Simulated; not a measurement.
## Formation energy and levels of the substitutional impurity Te_H in BeH2 (Ibam)

Aim: at which Fermi levels does Te_H in BeH2 (Ibam) change its charge? The model is a cell of 108 host atoms with 1 H taken out and 1 Te put in.

Calculated with an electronic-structure code; place-levels on PBEsol runs: charge-transition levels and formation energies with image-charge correction and potential alignment at the atomic sites.

## Step 1: The structure

The cell holds 108 atoms: 36 Be, 71 H and 1 Te. Cell: a = 11.852 Å, b = 9.625 Å, c = 7.538 Å, α = 90.0°, β = 90.0°, γ = 66.9°. It derives from BeH2 (space group Ibam). Nearest the centre at fractional (0.640, 0.540, 0.500): Te64 at 0.00 Å, Be22 at 1.44 Å, Be36 at 1.44 Å, H54 at 2.33 Å, H90 at 2.33 Å, H82 at 2.34 Å, H83 at 2.34 Å, H106 at 2.38 Å.

Known beforehand: the electronic dielectric constant, (3.63, 3.74, 3.59), and the static one, (4.37, 5.16, 5.26), computed on the host (DFPT, PBEsol).

The cell's shortest repeat is 7.5 Å.

## Step 2: What was run first

A transition level is the Fermi level at which two charge states cost the same, so each charge needs its own total energy, at its own relaxed structure.

Random displacements of about 0.05 Å break the site symmetry at the start, so that the relaxation can reach a distorted minimum if there is one. Forces are taken at the zone centre alone. The cell holds 1 electron more than the neutral one, with a uniform background that keeps it neutral on the whole.

One state's input; the others differ in charge, spin, start and seed, and in occupations where the table says so.

qm1.relax/input.yaml reads:

```yaml
crystal:
  lattice:
    - [7.9866523, 8.75735956, 0.0]
    - [-3.99332615, 8.75735956, 0.0]
    - [0.0, 0.0, 7.53777216]
  atoms:
    - { symbol: Be, position: [0.16666667, 0.33333333, 0.75] }
    - { symbol: Be, position: [0.16666667, 0.83333333, 0.25] }
[... 1 atom line left out ...]
    - { symbol: Be, position: [0.5, 0.5, 0.25] }
[... 5 atom lines left out ...]
    - { symbol: Be, position: [0.5, 0.5, 0.75] }
[... 1 atom line left out ...]
    - { symbol: Be, position: [0.83333333, 0.66666667, 0.25] }
[... 9 atom lines left out ...]
    - { symbol: Be, position: [0.51645608, 0.65163742, 0.5] }
    - { symbol: Be, position: [0.84978941, 0.31830409, 0.5] }
[... 3 atom lines left out ...]
    - { symbol: Be, position: [0.48354392, 0.34836258, 0.5] }
[... 8 atom lines left out ...]
    - { symbol: Be, position: [0.73772708, 0.59417942, 0.5] }
[... 2 atom lines left out ...]
    - { symbol: H, position: [0.55036187, 0.36008745, 0.65399535] }
[... 5 atom lines left out ...]
    - { symbol: H, position: [0.55036187, 0.36008745, 0.34600465] }
[... 8 atom lines left out ...]
    - { symbol: H, position: [0.72327101, 0.68717831, 0.34600465] }
[... 2 atom lines left out ...]
    - { symbol: H, position: [0.61006233, 0.47948835, 0.84600465] }
[... 6 atom lines left out ...]
    - { symbol: Te, position: [0.64046023, 0.53981063, 0.5] }
[... 17 atom lines left out ...]
    - { symbol: H, position: [0.52027966, 0.79944948, 0.5] }
    - { symbol: H, position: [0.85361299, 0.46611615, 0.5] }
[... 6 atom lines left out ...]
    - { symbol: H, position: [0.72327101, 0.68717831, 0.65399535] }
[... 2 atom lines left out ...]
    - { symbol: H, position: [0.61006233, 0.47948835, 0.15399535] }
[... 6 atom lines left out ...]
    - { symbol: H, position: [0.44963813, 0.63991255, 0.65399535] }
    - { symbol: H, position: [0.78297146, 0.30657922, 0.65399535] }
[... 4 atom lines left out ...]
    - { symbol: H, position: [0.44963813, 0.63991255, 0.34600465] }
    - { symbol: H, position: [0.78297146, 0.30657922, 0.34600465] }
    - { symbol: H, position: [0.78297146, 0.80657922, 0.84600465] }
  host:
    repeats: [1, 1, 1]
    atoms:
      - { symbol: Be, position: [0.16666667, 0.33333333, 0.75] }
      - { symbol: Be, position: [0.16666667, 0.83333333, 0.25] }
      # ... 106 more atoms of the perfect host
total_charge: -1
basis:
  ecutwfc: 420
  xc_grid: 2
hamiltonian:
  xc: pbesol
kpoints:
  mp_grid: { grid: [1, 1, 1] }
scf:
  occupations: { method: fixed }
  max_iter: 60
output:
  forces: true
  charged_corrections:
    epsilon: [3.63, 3.74, 3.59]
    static_epsilon: [4.37, 5.16, 5.26]
    defect_position: [0.637657, 0.550862, 0.5]
relax:
  f_tol: 0.02
  max_steps: 80
  random_displacement: { amplitude: 0.05, seed: 4131 }
checkpoint:
  write: "../qm1.relax.run"
  compress: false
  write_wavefunctions: true
  write_every: 100000
```

The run is started by

```bash
$ dft run input.yaml --threads 2 --pin off --max-ram 3768MiB --backend cpu --events-out ev --progress --plain --runs-dir out
```

The run of this state that the levels use, under PBEsol:

qm1.point/input.yaml reads:

```yaml
crystal:
  checkpoint: "../qm1.relax.run"
  host: checkpoint
total_charge: -1
basis:
  ecutwfc: 420
  xc_grid: 2
hamiltonian:
  xc: pbesol
kpoints:
  mp_grid: { grid: [1, 1, 1] }
scf:
  occupations: { method: fermi_dirac, width: 0.01 }
  max_iter: 60
output:
  forces: true
  eigenvalues: true
  charged_corrections:
    epsilon: [3.63, 3.74, 3.59]
    static_epsilon: [4.37, 5.16, 5.26]
    defect_position: [0.637657, 0.550862, 0.5]
  eigenstates: { localisation: true }
  populations: true
  band_densities: [{ bands: [v1, v1] }, { bands: [c1, c1] }]
  write_density: true
  write_potential: true
  volumetric_format: npy
checkpoint:
  read: "../qm1.relax.run"
  write: "../qm1.point.run"
  compress: false
  write_wavefunctions: false
  write_every: 100000
```

Relaxations under PBEsol at the zone centre alone; times on 2 threads of Arm Neoverse V2, shared host:

```tsv
charge	moment (μB)	occupations	outcome	steps	largest displacement against the far atoms (Å)	time
−1	0	fixed	converged	28	1.41	2.5 min
0	1	fixed	converged	9	0.62	1.9 min
+1	0	fixed	not converged	-	-	20 s
+1	0	fermi-dirac	converged	38	2.35	3.8 min
```

Single points under PBEsol at the zone centre alone; times on 2 threads of Arm Neoverse V2, shared host:

```tsv
charge	moment (μB)	occupations	outcome	time
−1	0	fermi-dirac	converged	7 s
0	1	fermi-dirac	converged	29 s
+1	0	fermi-dirac	converged	6.5 s
```

Distances (Å) from Te64 to the nearest atoms after relaxation with PBEsol:

```tsv
charge	moment (μB)	1.	2.	3.	4.	5.	6.
−1	0	Be 2.30	Be 2.33	Be 2.46	H 2.61	H 2.64	Be 2.72
0	1	Be 2.28	Be 2.33	H 2.53	H 2.53	Be 2.63	H 2.71
+1	0	H 1.69	Be 2.38	Be 2.46	Be 2.51	H 2.53	H 2.73
```

## Step 3: Levels against the band edges, PBEsol

A charged cell interacts with its images and the background, and its potential has another zero than the host's. place-levels removes the first by a point-charge model, screened by the static dielectric constant since the ions have relaxed around the charge, and the second by comparing potentials at atoms far from the defect.

The host is a run of the defect-free crystal in the same cutoffs, grids and k-points, so that basis and sampling errors cancel in part in the differences. Chemical potentials are energies per atom of H (H2 molecule) and Te (trigonal tellurium), run with the same functional and cutoff.

levels.point.yaml reads:

```yaml
host:
  run: host.point.run
states: [qm1.point.run, q0_M1.point.run, qp1.point.run]
geometry_from:
  qm1.point.run: qm1.relax.run
  q0_M1.point.run: q0_M1.relax.run
  qp1.point.run: qp1.relax_smeared.run
  host.point.run: host.relax.run
chemical_potentials:
  H:
    energy: -15.609288
    dataset: "<sha256 of the dataset>"
  Te:
    energy: -6901.512744
    dataset: <sha256 of the dataset>
```

The run is started by

```bash
$ dft place-levels levels.point.yaml -- --threads 2 --pin off --max-ram 3768MiB
```

Numbers of over 12 decimals in the logs are rounded to 6 here.

Output:

```text
[... repeated set-up lines and file paths are left out, and long positions are rounded to six places ...]
(+1/0) 3.476 eV above the valence edge, 1.405 eV under the conduction edge; not on the lower envelope
(0/-1) 2.854 eV above the valence edge, 2.027 eV under the conduction edge; not on the lower envelope
(+1/-1) 3.165 eV above the valence edge, 1.716 eV under the conduction edge: charges between them are lowest nowhere
formation energy of charge +1: +0.037 eV with the Fermi level at the valence edge
formation energy of charge 0: +3.513 eV with the Fermi level at the valence edge
formation energy of charge -1: +6.367 eV with the Fermi level at the valence edge
  edges by pbesol, gap 4.881 eV; the host is sampled to repeats of 7.54 Å
  the defect's cells are sampled to repeats of 7.54 Å, like sampling
  charge +1: -11267.7887 eV with its correction of +0.832 eV, at epsilon [4.37, 5.16, 5.26], aligned at sites: +0.4054 eV, mean over 27 atomic sites at or beyond 3.77 Å from the defect at [0.6377, 0.5509, 0.5000], with -0.036556 for the charge's moments and [...]
  charge 0: +0.000 eV for its dipole among its images, +0.000 omitted
  charge -1: -11263.3828 eV with its correction of -0.169 eV, at epsilon [4.37, 5.16, 5.26], aligned at sites: +0.5957 eV, mean over 27 atomic sites at or beyond 3.77 Å from the defect at [0.6377, 0.5509, 0.5000], with +0.000000 for the charge's moments and [...]
  of the host: its band edges are its mesh's, and a band can turn off it. A run with kpoints.band_path: { path: [VBM, CBM], npoints: 1 } finds the zone's; [...]
  of states[2] (qp1.point.run): how wide its charge is, is not read beside other atoms or cores, and a band state would take no correction. [...]
  of states[1] (q0_M1.point.run): its only k-point is the zone centre, where a defect's energies can be off by tenths of an eV or more: see "From the zone centre to a mesh" in the quickstart; stability_check_not_made
  of states[0] (qm1.point.run): how wide its charge is, is not read beside other atoms or cores, and a band state would take no correction. [...]
```

Wall time 0.31 s (2 threads of Arm Neoverse V2, shared host).

Levels between the charges placed, in eV above the valence top:

```tsv
	gap (eV)	(+1/0)	(0/−1)
PBEsol	4.88	3.48	2.85
```

Corrections by state:

```tsv
charge	moment (μB)	image terms and alignment (eV)	band filling (eV)	ε used	over the lowest of its charge, as the program ranks them, band filling apart (eV)
+1	0.0	0.832	-	principal values (4.37, 5.16, 5.26)	0.000
0	1.0	0.000	-	-	0.000
−1	0.0	-0.169	-	principal values (4.37, 5.16, 5.26)	0.000
```

From the program's caveats on the states, each cut to its opening words:

- charge +1, −1: how wide its charge is, is not read beside other atoms or cores, and a band state would take no correction
- charge +1, 0 (1 μB), −1: its only k-point is the zone centre, where a defect's energies can be off by tenths of an eV or more
- charge +1: its alignment with the host at atomic sites is doubtful: a part of the defect, H at [0.5916, 0.7180, 0.2471], stands 2.41 Å off the defect's place or the [...]
- charge 0 (1 μB): flagged: stability check not made
- charge −1: its alignment with the host at atomic sites is doubtful: the mean over the far sites moves by -0.1741 eV from their farther parts to their nearer, more than [...]
- charge −1: its alignment with the host at atomic sites is doubtful: the bonds of the host's hydrogens, which are not read, differ in the charged cell from the host's by [...]

The host's formation energy from the elements is -0.062 eV per atom; it sets how far the chemical potentials can move.

Limit set by the element alone; other compounds of these elements are not counted. Chemical potentials from the elements' reference states: Be 0.00 eV, H -0.09 eV, Te 0.00 eV. Formation energies (Be-rich), with the Fermi level at the valence top and at the conduction bottom (gap 4.88 eV):

```tsv
charge	at valence top (eV)	at conduction bottom (eV)	correction included (eV)
+1	-0.06	4.83	0.83
0	3.42	3.42	0.00
−1	6.27	1.39	-0.17
```

Fermi level (eV), lowest formation energy (eV) and a bar from the least value:
```
     0.00      -0.06 
     0.44       0.39 ####
     0.89       0.83 #########
     1.33       1.27 #############
     1.77       1.72 #################
     2.22       2.16 #####################
     2.66       2.61 ##########################
     3.11       3.05 ##############################
     3.55       2.72 ###########################
     3.99       2.28 #######################
     4.44       1.84 ##################
     4.88       1.39 ##############
```

Limit set by the element alone; other compounds of these elements are not counted. Chemical potentials from the elements' reference states: H 0.00 eV, Be -0.18 eV, Te 0.00 eV. Formation energies (H-rich), with the Fermi level at the valence top and at the conduction bottom (gap 4.88 eV):

```tsv
charge	at valence top (eV)	at conduction bottom (eV)	correction included (eV)
+1	0.04	4.92	0.83
0	3.51	3.51	0.00
−1	6.37	1.49	-0.17
```

Fermi level (eV), lowest formation energy (eV) and a bar:
```
     0.00       0.04 
     0.44       0.48 ####
     0.89       0.92 #########
     1.33       1.37 #############
     1.77       1.81 #################
     2.22       2.25 #####################
     2.66       2.70 ##########################
     3.11       3.14 ##############################
     3.55       2.82 ###########################
     3.99       2.37 #######################
     4.44       1.93 ##################
     4.88       1.49 ##############
```

## Step 4: Another choice

In this try the input is made faulty on purpose, to show what that does.

Another version of the file is tried.

levels.try0.yaml is levels.point.yaml with these lines changed:

```diff
-  H:
-    energy: -15.609288
-    dataset: "<sha256 of the dataset>"
-  Te:
-    energy: -6901.512744
-    dataset: <sha256 of the dataset>
+  H: -15.609288
+  Te: -6901.512744
```

The run is started by

```bash
$ dft place-levels levels.try0.yaml -- --threads 2 --pin off --max-ram 3768MiB
```

Output:

```text
Error: YAML parse error: error: line 10 column 3: chemical_potentials.H: expected a mapping of `energy` and `dataset` (the content sha256 that the runs behind the energy print of the element's pseudopotential file), got a number
  --> <input>:10:3
   |
 8 |   host.point.run: host.relax.run
 9 | chemical_potentials:
10 |   H: -15.609288
   |   ^ chemical_potentials.H: expected a mapping of `energy` and `dataset` (the content sha256 that the runs behind the energy print of the element's pseudopotential file), got a number
11 |   Te: -6901.512744
   |
```

Wall time 0.01 s (2 threads of Arm Neoverse V2, shared host).

The change: chemical potentials as bare numbers.

The command refused this file.

## Step 5: Summary of results

| Quantity | Value |
| --- | --- |
| gap of the host | 4.88 eV (PBEsol) |
| level (plus 1/0) | 3.48 eV above the valence top, not a change between lowest states |
| level (0/minus 1) | 2.85 eV above the valence top, not a change between lowest states |
| level (plus 1/minus 1) | 3.16 eV above the valence top |
| lowest of the charges placed, just above the valence top (0.02 eV) | +1 |
| lowest of the charges placed, just below the conduction bottom (0.02 eV) | −1 |
| lowest formation energy at mid-gap of the charges run, Be-rich | 2.39 eV |
| lowest formation energy at mid-gap of the charges run, H-rich | 2.48 eV |

What this shows: Of the charges placed (−1, 0 and +1), the lowest changes at 3.16 eV (+1/−1) above the valence top, in a gap of 4.88 eV. (+1/−1) passes over charge 0, which lies 0.31 eV above the two there; a lower structure or spin state of it, if missed, would change that. Charges above +1 and below −1 were not placed, so these runs say nothing of levels that involve them. States placed: +1 at 0 μB; 0 at 1 μB; −1 at 0 μB. Other spin states or structures, where not listed, weren't placed. At charge −1 and +1 the atom put in ends up to 1.5 Å from its starting place, so the name tells the start alone and the levels can join different sites. Te is taken at its element; compounds, which aren't counted here, bound the chemical potentials and would shift these formation energies. The host's edges are those of its k-mesh, which holds the zone centre of the supercell; an edge off that mesh would narrow the gap. The program doubts the alignment of potentials for at least one state, a sign that the cell is small. What this leaves open: sampling at the zone centre alone can move energies of charged and open-shell states by tenths of an eV or more in cells of this size; the images are only 7.5 Å apart; PBEsol makes the gap too small and tends to spread out bound carriers; spin–orbit coupling, which can matter with heavy atoms, is left out.

[Logs are printed without paths, hosts, clocks, repeated set-up lines and the standing remarks that a program may print on its own settings, such as how far it seeks lower states.]

[Hosts, paths, dates, database ids (printed as entryN), source tags and the programs' standing remarks are cut or masked in the printed files.]

[Where a table of states has a column of steps, it counts the stored structures, which are thinned; the runs took as many ionic steps or more.]

[A defect's name tells the site on which it was built; relaxed atoms can leave that site.]

[For some hosts the program warned that the k-mesh of the response run may be too coarse for force constants and the static dielectric constant; such warnings are not shown here.]
